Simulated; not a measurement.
## RbCaH3 (Pm-3m): converging the G0W0 gap

Wanted: a G0W0 gap for RbCaH3 (Pm-3m) that is converged in bands and cutoff, or an estimate of the limit.

Program: an electronic-structure code. Level of theory: G0W0 on PBE, plane waves, PAW. Results are calculated unless marked as measured.

Report form: the programs' logs are mostly left out.

## (1) Set-up

It takes space group Pm-3m (No. 221, cubic). The conventional cell has a = 4.547 Å, b = 4.547 Å, c = 4.547 Å, α = 90.00°, β = 90.00°, γ = 90.00°. Nearest to Rb lie 12 H at 3.22 Å. Ca has 6 H at 2.27 Å nearest. H has 2 Ca at 2.27 Å and 8 H at 3.22 Å and 4 Rb at 3.22 Å nearest. Farther neighbours are not listed.

Coordinates:

```cif
data_structure
_symmetry_space_group_name_H-M 'P 1'
_symmetry_Int_Tables_number 1
_cell_length_a 4.5470
_cell_length_b 4.5470
_cell_length_c 4.5470
_cell_angle_alpha 90.000
_cell_angle_beta 90.000
_cell_angle_gamma 90.000
_cell_volume 94.01
loop_
_atom_site_label
_atom_site_type_symbol
_atom_site_fract_x
_atom_site_fract_y
_atom_site_fract_z
_atom_site_occupancy
Rb1 Rb 0.00000 0.00000 0.00000 1
Ca2 Ca 0.50000 0.50000 0.50000 1
H3 H 0.00000 0.50000 0.50000 1
H4 H 0.50000 0.00000 0.50000 1
H5 H 0.50000 0.50000 0.00000 1
```

The cell and positions come from the Crystallography Open Database and are kept as given unless a step says otherwise. The default PAW set here is soft_2. Its files were made with PBE.

## (2) 213 empty bands, screening to 100 eV

G0W0 replaces the xc potential by the self-energy, built once from these orbitals. Only a window of levels is corrected, while the sums run over the empty bands that the input names.

File input.yaml:

```yaml
crystal:
  lattice:
    - [4.547, 0.0, 0.0]
    - [0.0, 4.547, 0.0]
    - [0.0, 0.0, 4.547]
  atoms:
    - { symbol: Rb, position: [0.0, 0.0, 0.0] }
    - { symbol: Ca, position: [0.5, 0.5, 0.5] }
    - { symbol: H, position: [0.0, 0.5, 0.5] }
    - { symbol: H, position: [0.5, 0.0, 0.5] }
    - { symbol: H, position: [0.5, 0.5, 0.0] }
kpoints:
  mp_grid: { grid: [4, 4, 4] }
hamiltonian:
  xc: pbe
scf:
  occupations: { method: fixed }
gw:
  n_empty_bands: 213
  ecut_chi: 100.0
  qp_bands: [v2, c2]
  qp_kpoints: band_edges
  screening: { model: contour_deformation }
```

The run is started by

```console
$ dft run input.yaml --threads 3 --pin off --max-ram 64512MiB --backend cuda --events-out ev --progress --plain --runs-dir out --devices 1 --max-vram 24GiB  # rebuilt from the run's record
```

It took 8.7 s on 1 × NVIDIA H100 80GB HBM3 (shared by 3 runs) with 3 threads of AMD EPYC 7R13 (Zen 3), shared host; peak memory 1.2 GiB.

Numbers from this step:

```
bands summed                                 : 224
RPA ε∞ on this mesh (eigenvalues)            : 2.878, 2.878, 2.878
plane waves in the screening matrix          : 203
q-points in the mesh                         : 64
G0W0 gap on the mesh                         : 5.658 eV
k of the valence top                         : 0, 0, -0.5
k of the conduction bottom                   : 0, -0.5, -0.5
starting gap on the mesh                     : 3.281 eV
Z at the valence top                         : 0.7569
Z at the conduction bottom                   : 0.8189
least direct G0W0 gap on the computed points : 5.705 eV
```

The gap on the mesh goes from 3.28 eV to 5.66 eV, a correction of +2.38 eV, though a band edge has moved to another state.

## (3) 603 empty bands, screening to 200 eV

Another rung: the empty bands reach about as high as the screening cutoff, so the two stay in balance.

Edit input.yaml of step 2 so:

```diff
@@ -18,4 +18,4 @@
 gw:
-  n_empty_bands: 213
-  ecut_chi: 100.0
+  n_empty_bands: 603
+  ecut_chi: 200.0
   qp_bands: [v2, c2]
```

Elapsed: 18 s, on 1 × NVIDIA H100 80GB HBM3 (shared by 3 runs) with 3 threads; peak memory 1.9 GiB; 25 s of CPU time.

Numbers from this step:

```yaml
bands_summed: 614
rpa_eps_infinity_on_this_mesh_eigenvalues: 2.876, 2.876, 2.876
plane_waves_in_the_screening_matrix: 619
q_points_in_the_mesh: 64
g0w0_gap_on_the_mesh: 5.738 eV
k_of_the_valence_top: 0, 0, -0.5
k_of_the_conduction_bottom: 0, -0.5, -0.5
starting_gap_on_the_mesh: 3.281 eV
z_at_the_valence_top: 0.7553
z_at_the_conduction_bottom: 0.8184
least_direct_g0w0_gap_on_the_computed_points: 5.789 eV
```

Against the run with 4×4×4 mesh, 213 empty bands, screening to 100 eV, the gap moves by +0.08 eV.

## (4) Changing the frequency model: 4×4×4 mesh, 603 empty bands, screening to 200 eV, plasmon pole

A plasmon pole stands in for the full frequency dependence of the screening; this run shows what that costs in accuracy.

Edit input.yaml of step 3 so:

```diff
@@ -22,2 +22,2 @@
   qp_kpoints: band_edges
-  screening: { model: contour_deformation }
+  screening: { model: godby_needs }
```

Wall time 24 s (1 × NVIDIA H100 80GB HBM3 (shared by 3 runs) with 3 threads); peak memory 2.8 GiB; 41 s of CPU time.

This step gave:

| Item | Value |
| --- | --- |
| bands summed | 614 |
| plasmon-pole fit frequency | 17.96 eV |
| RPA ε∞ on this mesh (eigenvalues) | 2.876, 2.876, 2.876 |
| plane waves in the screening matrix | 619 |
| G0W0 gap on the mesh | 5.788 eV |
| k of the valence top | 0, 0, -0.5 |
| k of the conduction bottom | 0, -0.5, -0.5 |
| starting gap on the mesh | 3.281 eV |
| least direct G0W0 gap on the computed points | 5.844 eV |

Against the run with 4×4×4 mesh, 603 empty bands, screening to 200 eV, the gap moves by +0.05 eV.

## (5) The runs together

Times are wall times on 1 × NVIDIA H100 80GB HBM3 (shared by 3 runs) with 3 threads of AMD EPYC 7R13 (Zen 3), shared host, good to a factor of about two.

```csv
mesh,files,frequency,bands summed,cutoff (eV),start (eV),G0W0 (eV),time,host memory (GiB)
4×4×4,default PAW,contour deformation,224,100,3.281,5.658,8.7 s,1.2
4×4×4,default PAW,contour deformation,614,200,3.281,5.738,18 s,1.9
4×4×4,default PAW,plasmon pole,614,200,3.281,5.788,24 s,2.8
```

How the two edges are built up, in eV (the quasiparticle level is the starting level plus Σx plus Σc less Vxc):

```csv
run,edge,start,Σx,Σc,Vxc,Z,QP
224 bands,valence top,1.87,-14.72,2.17,-11.20,0.76,0.52
224 bands,conduction bottom,5.27,-4.26,-3.53,-8.70,0.82,6.17
614 bands,valence top,1.87,-14.72,2.02,-11.20,0.76,0.37
614 bands,conduction bottom,5.27,-4.26,-3.59,-8.70,0.82,6.11
```

 Where G0W0 reorders the edges (224 bands and 614 bands), the two states listed lie further apart at the start than the starting gap.

## (6) Results

```yaml
224_bands_100_ev: 5.658 eV
614_bands_200_ev: 5.738 eV
estimated_limit_in_bands_and_cutoff: 5.78 eV
mesh_and_start: 4×4×4, PBE
```

In words: A line in one over the bands through the two rungs gives 5.78 eV, +0.05 eV from the top rung; with two points alone it is an unchecked estimate. The rungs stand 0.13 eV (224 bands) and 0.05 eV (614 bands) from it. From 224 to 614 bands the gap moves by +0.08 eV while the time grows 2.1-fold. Σc changes by −0.15 eV at the valence top and −0.07 eV at the conduction bottom, so the valence edge carries most of the change. The plasmon-pole model gives +0.05 eV against contour deformation, 2 % of the correction, and saved no time in this program. This is the ideal cubic cell; many perovskites, halides above all, are cubic only on average, and local tilts or off-centring can widen the gap. The many-body steps are scalar-relativistic: spin-orbit coupling is not in them.

[Paths, hosts, dates, memory and timing lines, banners, echoed tables and standing remarks are left out of the program output.]

[Logs are printed without paths, hosts, clocks, repeated set-up lines and the standing remarks that a program may print on its own settings, such as how far it seeks lower states.]

[Runs of the session that timed out or met a known fault of the program may be left out.]

[Cells called generated may have been cut or substituted from an entry of the Crystallography Open Database or the Materials Project.]

[Hosts, paths, dates, database ids (printed as entryN), source tags and the programs' standing remarks are cut or masked in the printed files.]
